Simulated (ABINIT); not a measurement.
# Rhodium (Fm-3m): phonons and their coupling to the electrons, part 2 of 5

How strong is the electron-phonon coupling in Rhodium (Fm-3m)?

ABINIT 10.8.3; DFT PBE, scalar-relativistic, plane waves, PseudoDojo norm-conserving pseudopotentials.

So far. Step 3 (Relaxing the cell and atoms): The volume changes by +3.0 % in this run and stands +3.0 % from the first cell. Step 4 (Self-consistent run for the response): The cell stands at -1.2 GPa: the relaxation ran with a smoothed and higher cutoff, and the difference is a stress of the finite basis. The relaxed cell has a = 3.833 Å (conventional setting).

The database entry behind the starting cell differs from later determinations by our own check (an axis about 0.2 % short against later determinations), so it need not match the best structure at ambient conditions.

**5. Zone-centre response**

At q = 0 one unit cell holds all displacements. The response is solved for single atoms along the cell's directions, and symmetry skips those that follow from others. The crystal is treated as a metal, which screens a static field, so no field response is asked.

Input file dfpt_gamma.abi:

```

# common to the responses
getwfk_filepath "gso_WFK"
kptopt 2
nqpt 1
qpt 0.0 0.0 0.0
asr 0
chneut 0

# displacements
rfphon 1
rfatpol 1 1
rfdir 1 1 1
tolvrs 1.0d-10
prtwf 0
prtpot 1

# basis, mesh and filling
ecut 40.0
ngkpt 12 12 12
nshiftk 1
shiftk 0.0 0.0 0.0
istwfk *1
occopt 7
tsmear 0.01
nband 15
nstep 100
diemac 1000000.0
prtebands 0
prtgsr 0

# cell and atoms
acell 5.12226066 5.12226066 5.12226066
rprim 
    0.0 0.7071067812 0.7071067812
    0.7071067812 0.0 0.7071067812
    0.7071067812 0.7071067812 0.0
ntypat 1
znucl 45
natom 1
typat 1
xred 
    0.0 0.0 0.0
pp_dirpath "./pseudo"
pseudos "Rh.upf"
```

Started as:

```console
$ OMP_NUM_THREADS=1 mpirun -n 4 abinit dfpt_gamma.abi > dfpt_gamma.log
```

Numbers of over 12 decimals in the logs are rounded to 6 here.

dfpt_gamma.abo, the main output file:

```text
[banners, grids, parts of the stress and lines that vanish by symmetry left out]
- input  file    -> dfpt_gamma.abi
- output file    -> dfpt_gamma.abo
- root for input  files -> dfpt_gammai
- root for output files -> dfpt_gammao

 Symmetries : space group Fm -3 m (#225); Bravais cF (face-center cubic)
================================================================================
 Values of the parameters that define the memory need of the present run (RF).
     intxc =       0      iscf =       7    lmnmax =       6     lnmax =       6
     mgfft =      30  mpssoang =       3    mqgrid =    3001     natom =       1
  nloc_mem =       1    nspden =       1   nspinor =       1    nsppol =       1
      nsym =      48    n1xccc =    2501    ntypat =       1    occopt =       7
   xclevel =       2
-    mband =          15        mffmem =           1         mkmem =         217
-   mkqmem =         217        mk1mem =         217           mpw =        1174
      nfft =       27000          nkpt =         868
- my_mband =          15
================================================================================
================================================================================

--------------------------------------------------------------------------------
------------- Echo of variables that govern the present computation ------------
--------------------------------------------------------------------------------
-
- outvars: echo of selected default values
-   iomode0 =  0 , fftalg0 =312 , wfoptalg0 =  0
-
- outvars: echo of global parameters not present in the input file
-  max_nthreads =    1
-
 -outvars: echo values of preprocessed input variables --------
            acell      5.1222606600E+00  5.1222606600E+00  5.1222606600E+00 Bohr
              amu      1.02905500E+02
              asr           0
           chneut           0
             ecut      4.00000000E+01 Hartree
-          fftalg         312
           istwfk        1    0    0    0    0    0    1    0    0    0
                         0    0    0    0    0    0    0    0    0    0
                         0    0    0    0    0    0    0    0    0    0
                         0    0    0    0    0    0    0    0    0    0
                         0    0    0    0    0    0    0    0    0    0
                       outvar_i_n : Printing only first  50 k-points.
              ixc     -101130
              kpt      0.00000000E+00  0.00000000E+00  0.00000000E+00
                       8.33333333E-02  0.00000000E+00  0.00000000E+00
                       1.66666667E-01  0.00000000E+00  0.00000000E+00
                       2.50000000E-01  0.00000000E+00  0.00000000E+00
                       [...]
                       outvar_i_n : Printing only first  50 k-points.
           kptopt           2
         kptrlatt       12    0    0      0   12    0      0    0   12
          kptrlen      6.14671279E+01
P           mkmem         217
P          mkqmem         217
P          mk1mem         217
            natom           1
            nband          15
           nbdbuf           2
            ngfft          30      30      30
             nkpt         868
             nqpt           1
            nstep         100
             nsym          48
           ntypat           1
              occ      2.000000  2.000000  2.000000  2.000000  2.000000  2.000000
                       2.000000  2.000000  1.000000  0.000000  0.000000  0.000000
                       0.000000  0.000000  0.000000
                       2.000000  2.000000  2.000000  2.000000  2.000000  2.000000
                       [...]
                       prtocc : prtvol=0, do not print more k-points.
           occopt           7
        optdriver           1
        prtebands           0
           prtgsr           0
           prtpot           1
            prtwf           0
           rfphon           1
            rprim      0.0000000000E+00  7.0710678120E-01  7.0710678120E-01
                       7.0710678120E-01  0.0000000000E+00  7.0710678120E-01
                       7.0710678120E-01  7.0710678120E-01  0.0000000000E+00
          spgroup         225
           symrel      1  0  0   0  1  0   0  0  1      -1  0  0   0 -1  0   0  0 -1
                       0 -1  1   0 -1  0   1 -1  0       0  1 -1   0  1  0  -1  1  0
                      -1  0  0  -1  0  1  -1  1  0       1  0  0   1  0 -1   1 -1  0
                       0  1 -1   1  0 -1   0  0 -1       0 -1  1  -1  0  1   0  0  1
                       [...]
           tolvrs      1.00000000E-10
            typat      1
              wtk        0.00058    0.00116    0.00116    0.00116    0.00116    0.00116
                         0.00058    0.00116    0.00116    0.00116    0.00116    0.00116
                         0.00116    0.00116    0.00116    0.00116    0.00116    0.00116
                         0.00116    0.00116    0.00116    0.00116    0.00116    0.00116
                       [...]
                       outvars : Printing only first  50 k-points.
            znucl       45.00000

================================================================================

 chkinp: Checking input parameters for consistency.

================================================================================
== DATASET  1 ==================================================================
-   mpi_nproc: 4, omp_nthreads: 1 (-1 if OMP is not activated)

--- !DatasetInfo
iteration_state: {dtset: 1, }
dimensions: {natom: 1, nkpt: 868, mband: 15, nsppol: 1, nspinor: 1, nspden: 1, mpw: 1174, }
cutoff_energies: {ecut:  40.0, pawecutdg:  -1.0, }
electrons: {nelect:   1.70000000E+01, charge:   0.00000000E+00, occopt:   7.00000000E+00, tsmear:   1.00000000E-02, }
meta: {optdriver: 1, rfphon: 1, }
...

 mkfilename: getwfk from: gso_WFK

 Real(R)+Recip(G) space primitive vectors, cartesian coordinates (Bohr,Bohr^-1):
 R(1)=  0.0000000  3.6219852  3.6219852  G(1)= -0.1380458  0.1380458  0.1380458
 R(2)=  3.6219852  0.0000000  3.6219852  G(2)=  0.1380458 -0.1380458  0.1380458
 R(3)=  3.6219852  3.6219852  0.0000000  G(3)=  0.1380458  0.1380458 -0.1380458
 Unit cell volume ucvol=  9.5032035E+01 bohr^3
 Angles (23,13,12)=  6.00000000E+01  6.00000000E+01  6.00000000E+01 degrees
 setup1 : take into account q-point for computing boxcut.

 getcut: wavevector=  0.0000  0.0000  0.0000  ngfft=  30  30  30
         ecut(hartree)=     40.000   => boxcut(ratio)=   2.05943

--- Pseudopotential description ------------------------------------------------
- pspini: atom type   1  psp file is ./pseudo/Rh.upf

   3.63592509E+02                                ecore*ucvol(ha*bohr**3)
--------------------------------------------------------------------------------

 ==>  initialize data related to q vector <==

 The list of irreducible perturbations for this q vector is:
    1)    idir= 1    ipert=   1

================================================================================

 The perturbation idir=   2  ipert=   1 is
 symmetric of a previously calculated perturbation.
 So, its SCF calculation is not needed.

 The perturbation idir=   3  ipert=   1 is
 symmetric of a previously calculated perturbation.
 So, its SCF calculation is not needed.

--------------------------------------------------------------------------------
 Perturbation wavevector (in red.coord.)   0.000000  0.000000  0.000000
 Perturbation : displacement of atom   1   along direction   1
 Found     4 symmetries that leave the perturbation invariant.
 symkpt : the number of k-points, thanks to the symmetries,
 is reduced to   280 .

--------------------------------------------------------------------------------

--------------------------------------------------------------------------------

 dfpt_looppert : total number of electrons, from k and k+q
  fully or partially occupied states are    1.700000E+01 and    1.700000E+01.
 Initialisation of the first-order wave-functions :
  ireadwf=   0

--- !BeginCycle
iteration_state: {dtset: 1, }
solver: {iscf: 7, nstep: 100, nline: 4, wfoptalg: 0, }
tolerances: {tolvrs: 1.00E-10, }
...

     iter   2DEtotal(Ha)        deltaE(Ha) residm    vres2
-ETOT  1  0.939974     -3.823E+03 1.572E+01 6.656E+02
 ETOT  2  1.70779465062765E-02 -9.229E-01 1.782E-01 2.785E+01
 ETOT  3  3.86128050166690E-03 -1.322E-02 1.609E-03 1.102E+00
 ETOT  4  3.35420168329392E-03 -5.071E-04 2.176E-04 6.653E-03
 ETOT  5  3.35017685591765E-03 -4.025E-06 7.901E-06 5.766E-05
 ETOT  6  3.35017718424524E-03  3.283E-10 9.780E-07 3.726E-05
 ETOT  7  3.35015838544450E-03 -1.880E-08 3.763E-08 5.882E-07
 ETOT  8  3.35015808303751E-03 -3.024E-10 4.604E-09 5.670E-10
 ETOT  9  3.35015806439287E-03 -1.864E-11 1.688E-10 2.826E-11

 At SCF step    9       vres2   =  2.83E-11 < tolvrs=  1.00E-10 =>converged.
================================================================================

 ----iterations are completed or convergence reached----

 Mean square residual over all n,k,spin=   52.605E-15; max=  16.879E-11

 Thirteen components of 2nd-order total energy (hartree) are
 1,2,3: 0th-order hamiltonian combined with 1st-order wavefunctions
     kin0=   3.72907537E+03 eigvalue=   1.80105316E+01  local=  -2.36376397E+03
 4,5,6: 1st-order hamiltonian combined with 1st and 0th-order wfs
 loc psp =  -3.91463430E+03  Hartree=   1.00296427E+03     xc=  -2.03684596E+02
 note that "loc psp" includes a xc core correction that could be resolved
 7,8,9: eventually, occupation + non-local contributions
    edocc=   2.95387953E+02     enl0=   1.34559461E+03   enl1=  -3.73253402E+03
 1-9 gives the relaxation energy (to be shifted if some occ is /=2.0)
   erelax=  -3.82358416E+03
 10,11,12 Non-relaxation  contributions : frozen-wavefunctions and Ewald
 fr.local=   2.02094515E+03 fr.nonlo=   1.86627334E+03  Ewald=   0.00000000E+00
 13,14 Frozen wf xc core corrections (1) and (2)
 frxc 1  =  -4.07527648E+02  frxc 2 =   3.43896664E+02
 Resulting in :
 2DEtotal=    0.3350158064E-02 Ha. Also 2DEtotal=    0.911624450629E-01 eV
    (2DErelax=   -3.8235841565E+03 Ha. 2DEnonrelax=    3.8235875067E+03 Ha)
    (  non-var. 2DEtotal :    3.3500967444E-03 Ha)

================================================================================

 ---- first-order wavefunction calculations are completed ----

 ==> Compute Derivative Database <==

  2nd-order matrix (non-cartesian coordinates, masses not included,
   asr not included )
     j1       j2             matrix element
  dir pert dir pert     real part     imaginary part

   1    1   1    1         0.0033500832         0.0000000000
   1    1   2    1         0.0016750416         0.0000000000
   1    1   3    1         0.0016750416         0.0000000000
   1    1   2    3         0.0000000000         0.0000000000
   1    1   3    3         0.0000000000         0.0000000000

   2    1   1    1         0.0016750416         0.0000000000
   2    1   2    1         0.0033500832         0.0000000000
   2    1   3    1         0.0016750416         0.0000000000
   2    1   1    3         0.0000000000         0.0000000000
   2    1   3    3         0.0000000000         0.0000000000

   3    1   1    1         0.0016750416         0.0000000000
   3    1   2    1         0.0016750416         0.0000000000
   3    1   3    1         0.0033500832         0.0000000000
   3    1   1    3         0.0000000000         0.0000000000
   3    1   2    3         0.0000000000         0.0000000000

   1    3   2    1         0.0000000000         0.0000000000
   1    3   3    1         0.0000000000         0.0000000000

   2    3   1    1         0.0000000000         0.0000000000
   2    3   3    1         0.0000000000         0.0000000000

   3    3   1    1         0.0000000000         0.0000000000
   3    3   2    1         0.0000000000         0.0000000000

  Dynamical matrix, in cartesian coordinates,
   if specified in the inputs, asr has been imposed
     j1       j2             matrix element
  dir pert dir pert     real part    imaginary part

   1    1   1    1         0.0001276828         0.0000000000
   1    1   2    1         0.0000000000         0.0000000000
   1    1   3    1         0.0000000000         0.0000000000

   2    1   1    1         0.0000000000         0.0000000000
   2    1   2    1         0.0001276828         0.0000000000
   2    1   3    1         0.0000000000         0.0000000000

   3    1   1    1         0.0000000000         0.0000000000
   3    1   2    1         0.0000000000         0.0000000000
   3    1   3    1         0.0001276828         0.0000000000

  Phonon wavevector (reduced coordinates) :  0.00000  0.00000  0.00000
 Phonon energies in Hartree :
   2.608956E-05  2.608956E-05  2.608956E-05
 Phonon frequencies in cm-1    :
-  5.725997E+00  5.725997E+00  5.725997E+00

== END DATASET(S) ==============================================================
================================================================================

 -outvars: echo values of variables after computation
            acell      5.1222606600E+00  5.1222606600E+00  5.1222606600E+00 Bohr
           etotal      3.3501580644E-03
            fcart      0.0000000000E+00  0.0000000000E+00  0.0000000000E+00
           strten      0.0000000000E+00  0.0000000000E+00  0.0000000000E+00
================================================================================
```

Elapsed: 42 s, on 4 MPI ranks of Arm Neoverse V1, shared host.

With one atom there are acoustic modes alone, which should vanish; they come out at 5.73 cm⁻¹ in size, the error that the sum rule removes later.

**6. Phonons on a q mesh**

Linear response treats each wavevector of the 4×4×4 mesh in the unit cell; the first-order potentials are kept for the electron-phonon matrix elements.

Input file dfpt_q.abi:

```
ndtset 7

# wavevectors
qpt1 0.25 0.0 0.0
qpt2 0.5 0.0 0.0
qpt3 0.25 0.25 0.0
qpt4 0.5 0.25 0.0
qpt5 -0.25 0.25 0.0
qpt6 0.5 0.5 0.0
qpt7 -0.25 0.5 0.25

# displacements
getwfk_filepath "gso_WFK"
getwfq_filepath "gso_WFK"
kptopt 3
nqpt 1
rfphon 1
rfatpol 1 1
rfdir 1 1 1
tolvrs 1.0d-10
prtwf 0
prtpot 1

# basis, mesh and filling
ecut 40.0
ngkpt 12 12 12
nshiftk 1
shiftk 0.0 0.0 0.0
istwfk *1
occopt 7
tsmear 0.01
nband 15
nstep 100
diemac 1000000.0
prtebands 0
prtgsr 0

# cell and atoms
acell 5.12226066 5.12226066 5.12226066
rprim 
    0.0 0.7071067812 0.7071067812
    0.7071067812 0.0 0.7071067812
    0.7071067812 0.7071067812 0.0
ntypat 1
znucl 45
natom 1
typat 1
xred 
    0.0 0.0 0.0
pp_dirpath "./pseudo"
pseudos "Rh.upf"
```

Started as:

```console
$ OMP_NUM_THREADS=1 mpirun -n 4 abinit dfpt_q.abi > dfpt_q.log
```

dfpt_q.abo, the main output file:

```text
[banners, grids, parts of the stress and lines that vanish by symmetry left out]
- input  file    -> dfpt_q.abi
- output file    -> dfpt_q.abo
- root for input  files -> dfpt_qi
[...]
DATASET    1 : space group Fm -3 m (#225); Bravais cF (face-center cubic)
[...]
nfft =       27000          nkpt =        1728
[...]
DATASET    2 : space group Fm -3 m (#225); Bravais cF (face-center cubic)
[...]
nfft =       27000          nkpt =        1728
[...]
DATASET    3 : space group Fm -3 m (#225); Bravais cF (face-center cubic)
[...]
nfft =       27000          nkpt =        1728
[...]
DATASET    4 : space group Fm -3 m (#225); Bravais cF (face-center cubic)
[...]
nfft =       27000          nkpt =        1728
[...]
DATASET    5 : space group Fm -3 m (#225); Bravais cF (face-center cubic)
[...]
nfft =       27000          nkpt =        1728
[...]
DATASET    6 : space group Fm -3 m (#225); Bravais cF (face-center cubic)
[...]
nfft =       27000          nkpt =        1728
[...]
DATASET    7 : space group Fm -3 m (#225); Bravais cF (face-center cubic)
[...]
nfft =       27000          nkpt =        1728
[...]
== DATASET  1 ==================================================================
[...]
cutoff_energies: {ecut:  40.0, pawecutdg:  -1.0, }
[...]
Perturbation : displacement of atom   1   along direction   1
[...]
-ETOT  1   3.667938     -4.465E+03 1.655E+01 1.106E+03
 ETOT  2   6.776284      3.108E+00 5.758E-02 8.527E+04
 ETOT  3   3.716185     -3.060E+00 1.377E-03 1.935E+04
 ETOT  4   2.796987     -9.192E-01 4.200E-04 3.128E+02
 ETOT  5   2.781594     -1.539E-02 4.926E-06 4.096E+00
[...]
At SCF step   14       vres2   =  1.30E-12 < tolvrs=  1.00E-10 =>converged.
[...]
Perturbation : displacement of atom   1   along direction   2
[...]
-ETOT  1   1.875699     -3.845E+03 1.601E+01 7.196E+02
[...]
At SCF step   14       vres2   =  1.04E-14 < tolvrs=  1.00E-10 =>converged.
[...]
Phonon wavevector (reduced coordinates) :  0.25000  0.00000  0.00000
 Phonon energies in Hartree :
[...]
Phonon frequencies in cm-1    :
-  9.554434E+01  9.554434E+01  1.904249E+02
[...]
== DATASET  2 ==================================================================
[...]
cutoff_energies: {ecut:  40.0, pawecutdg:  -1.0, }
[...]
- 45.00000  17.00000  171031                  znucl, zion, pspdat
[...]
Perturbation : displacement of atom   1   along direction   1
[...]
-ETOT  1   4.326399     -4.122E+03 1.650E+01 2.119E+02
[...]
At SCF step   12       vres2   =  1.11E-11 < tolvrs=  1.00E-10 =>converged.
[...]
Perturbation : displacement of atom   1   along direction   2
[...]
-ETOT  1   4.623951     -4.216E+03 1.640E+01 1.010E+02
[...]
ETOT 10   3.869336      1.910E-11 1.024E-14 5.098E-09
 ETOT 11   3.869336     -1.455E-11 3.176E-16 8.565E-11
 At SCF step   11       vres2   =  8.56E-11 < tolvrs=  1.00E-10 =>converged.
[...]
Phonon wavevector (reduced coordinates) : -0.25000  0.50000  0.25000
 Phonon energies in Hartree :
[...]
Phonon frequencies in cm-1    :
-  1.772642E+02  1.946019E+02  1.946019E+02
[...]
fcart7     0.0000000000E+00  0.0000000000E+00  0.0000000000E+00
       
================================================================================
```

Run time: 59 min. Hardware: 4 MPI ranks.

Numbers from this step:

```
lowest mode on the q mesh (acoustic ones at the zone centre apart) : 95.54 cm⁻¹
```

Frequencies (cm⁻¹) before the sum rule at the irreducible wavevectors but Γ, which is solved apart; negative means imaginary. Frequencies by wavevector:

```csv
q (fractions),star,mode 1,mode 2,mode 3
0.25 0 0,8,95.54,95.54,190.4
0.5 0 0,4,133.7,133.7,233
0.25 0.25 0,6,130.1,130.1,199.6
0.5 0.25 0,24,157,171,217.3
-0.25 0.25 0,12,134.9,162.8,215.5
0.5 0.5 0,3,178.2,178.2,224.1
-0.25 0.5 0.25,6,177.3,194.6,194.6
```

(Continued in part 3 of 5.)

[Host names and launcher messages were left out of these logs when they were recorded.]

[Logs are printed without paths, hosts, clocks, repeated set-up lines and the standing remarks that a program may print on its own settings, such as how far it seeks lower states.]

[Hosts, paths, dates, database ids (printed as entryN), source tags and the programs' standing remarks are cut or masked in the printed files.]
